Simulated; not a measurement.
# BP (F-43m):H_P, thermodynamic levels from a 54-atom cell, part 2 of 2

Wanted: the transition levels of a hydrogen on a lattice site in BP (F-43m), from a cell of 54 host atoms with 1 P taken out and 1 H put in.

Place-levels on r2SCAN runs: charge-transition levels and formation energies with image-charge correction and potential alignment at the atomic sites.

So far. Step 3 (place-levels, r2SCAN): Under r2SCAN the gap is 1.41 eV, (+2/+1) -0.27 (outside the gap) (with band filling), (+1/0) 0.32, (0/−1) 1.14 eV.

## (3) place-levels, r2SCAN (continued)

Limit set by the element alone; other compounds of these elements are not counted. Chemical potentials from the elements' reference states: B 0.00 eV, P -0.97 eV, H 0.00 eV. Formation energies (B-rich), with the Fermi level at the valence top and at the conduction bottom (gap 1.41 eV):

```
charge  at valence top (eV)  at conduction bottom (eV)  correction included (eV)
    +2                 3.78                       6.59                     -0.14
    +1                 3.50                       4.91                     -0.19
     0                 3.82                       3.82                      0.00
    −1                 4.96                       3.55                      0.58
```

| Fermi level (eV) | lowest formation energy (eV) |
| --- | --- |
| 0.00 | 3.50 |
| 0.13 | 3.63 |
| 0.26 | 3.76 |
| 0.38 | 3.82 |
| 0.51 | 3.82 |
| 0.64 | 3.82 |
| 0.77 | 3.82 |
| 0.90 | 3.82 |
| 1.02 | 3.82 |
| 1.15 | 3.81 |
| 1.28 | 3.68 |
| 1.41 | 3.55 |

Limit set by the element alone; other compounds of these elements are not counted. Chemical potentials from the elements' reference states: P 0.00 eV, B -0.97 eV, H 0.00 eV. Formation energies (P-rich), with the Fermi level at the valence top and at the conduction bottom (gap 1.41 eV):

```
charge  at valence top (eV)  at conduction bottom (eV)  correction included (eV)
    +2                 4.75                       7.56                     -0.14
    +1                 4.47                       5.88                     -0.19
     0                 4.79                       4.79                      0.00
    −1                 5.93                       4.52                      0.58
```

Fermi level (eV), lowest formation energy (eV) and a bar from the least value:
```
     0.00       4.47 
     0.13       4.60 ############
     0.26       4.73 ########################
     0.38       4.79 ##############################
     0.51       4.79 ##############################
     0.64       4.79 ##############################
     0.77       4.79 ##############################
     0.90       4.79 ##############################
     1.02       4.79 ##############################
     1.15       4.78 #############################
     1.28       4.65 #################
     1.41       4.52 #####
```

## (4) Placing the levels, PBEsol

PBEsol on the same structure is run to see how far the result rests on the functional, though not on the errors that semilocal functionals share.

Contents of qm1_M1.pbesol/input.yaml:

```yaml
crystal:
  checkpoint: "../qm1_M1.relax.run"
  host: checkpoint
total_charge: -1
basis:
  ecutwfc: 420
  xc_grid: 2
hamiltonian:
  xc: pbesol
kpoints:
  mp_grid: { grid: [2, 2, 2], shift: [0.5, 0.5, 0.5] }
magnetization:
  spin_polarized: true
  initial_magnetization: 1
  spin_locking: { lock_magnetization: hard }
scf:
  occupations: { method: fermi_dirac, width: 0.01 }
  max_iter: 100
output:
  forces: true
  eigenvalues: true
  charged_corrections:
    epsilon: 9.31
    static_epsilon: 9.42
    defect_position: [0.25, 0.583333, 0.583333]
checkpoint:
  write: "../qm1_M1.pbesol.run"
  compress: false
  write_wavefunctions: false
  write_every: 100000
```

Run time: 50 s. Hardware: 4 threads of Arm Neoverse V2, shared host; peak memory 2.4 GiB; 3.3 min of CPU time.

Contents of levels.pbesol.yaml:

```yaml
host:
  run: host.pbesol.run
states: [qm1_M1.pbesol.run, q0.pbesol.run, qp1_M1.pbesol.run, qp2.pbesol.run, q0_M2.pbesol.run, qp2_M2.pbesol.run]
geometry_from:
  qm1_M1.pbesol.run: qm1_M1.relax.run
  q0.pbesol.run: q0.relax.run
  qp1_M1.pbesol.run: qp1_M1.relax.run
  qp2.pbesol.run: qp2.relax.run
  q0_M2.pbesol.run: q0_M2.relax.run
  qp2_M2.pbesol.run: qp2_M2.relax.run
  host.pbesol.run: host.relax.run
chemical_potentials:
  P:
    energy: -740.035931
    dataset: <sha256 of the dataset>
  H:
    energy: -15.609288
    dataset: "<sha256 of the dataset>"
```

Launch:

```
> dft place-levels levels.pbesol.yaml -- --threads 4 --pin off --max-ram 7536MiB
```

Numbers of over 12 decimals in the logs are rounded to 6 here.

The program printed:

```text
[...]
(+1/0) 0.112 eV above the valence edge, 1.016 eV under the conduction edge
(0/-1) 1.280 eV above the valence edge, in the conduction band
formation energy of charge +2: +4.733 eV with the Fermi level at the valence edge
formation energy of charge +1: +4.582 eV with the Fermi level at the valence edge
formation energy of charge 0: +4.694 eV with the Fermi level at the valence edge
formation energy of charge -1: +5.975 eV with the Fermi level at the valence edge
  edges by pbesol, gap 1.128 eV; the host is sampled to repeats of 19.25 Å
[... the lines on each state left out ...]
```

It took 0.26 s on 4 threads.

Under PBEsol the gap is 1.13 eV, (+2/+1) -0.15 (outside the gap) (with band filling), (+1/0) 0.11, (0/−1) 1.28 (outside the gap) eV; the stage before (r2SCAN) gave a gap of 1.41 eV and levels within 0.21 eV of these.

## (5) Cost and result

Levels between neighbouring charges, in eV above each run's own valence top:

```
                                                 gap (eV)  (+2/+1)  (+1/0)  (0/−1)  CPU time a state at this stage (restarts are quicker than cold starts)
                     r2SCAN, 2×2×2 shifted mesh      1.41    -0.27    0.32    1.14                                                                 2.5 min
PBEsol on r2SCAN structures, 2×2×2 shifted mesh      1.13    -0.15    0.11    1.28                                                                 2.2 min
```

## (6) Results

```yaml
gap_of_the_host: 1.41 eV (r2SCAN)
level_plus_2_plus_1: 0.27 eV below the valence top (-0.45 eV above the valence top without the band-filling term)
level_plus_1_over_0: 0.32 eV above the valence top
level_0_minus_1: 1.14 eV above the valence top
lowest_of_the_charges_placed_just_above_the_valence_top_0p02_ev: +1
lowest_of_the_charges_placed_just_below_the_conduction_bottom_0p02_ev: −1
lowest_formation_energy_at_mid_gap_of_the_charges_run_b_rich: 3.82 eV
lowest_formation_energy_at_mid_gap_of_the_charges_run_p_rich: 4.79 eV
```

In words: Of the charges placed (−1, 0, +1 and +2), the lowest changes at 0.32 eV (+1/0) and 1.14 eV (0/−1) above the valence top, in a gap of 1.41 eV. (0/−1) lies nearer to a band edge than the share of the finite-size correction in it (0.58 eV), and that correction holds for a localised charge alone. Charges below −1 were not placed, so these runs say nothing of levels that involve them. States placed: +2 at 0 μB and 2 μB; +1 at 1 μB; 0 at 0 μB and 2 μB; −1 at 1 μB. Other spin states or structures, where not listed, weren't placed. The program finds carriers beyond a band edge of the host and adds a band-filling term at charge +2 (-0.17 eV); steps to such a charge show no bound level, and a defect level inside a band would be read the same way. At charge −1 and 0 the atom put in ends up to 0.8 Å from its starting place, so the name tells the start alone and the levels can join different sites. H is taken at its element; compounds, which aren't counted here, bound the chemical potentials and would shift these formation energies. Charge +3 was tried but is not among the states placed, since no run of it finished at this stage. The program doubts the alignment of potentials for at least one state, a sign that the cell is small. Limits: r2SCAN makes the gap too small and tends to spread out bound carriers.

[Logs are printed without paths, hosts, clocks, repeated set-up lines and the standing remarks that a program may print on its own settings, such as how far it seeks lower states.]

[Hosts, paths, dates, database ids (printed as entryN), source tags and the programs' standing remarks are cut or masked in the printed files.]

[Where a table of states has a column of steps, it counts the stored structures, which are thinned; the runs took as many ionic steps or more.]

[A defect's name tells the site on which it was built; relaxed atoms can leave that site.]

[For some hosts the program warned that the k-mesh of the response run may be too coarse for force constants and the static dielectric constant; such warnings are not shown here.]
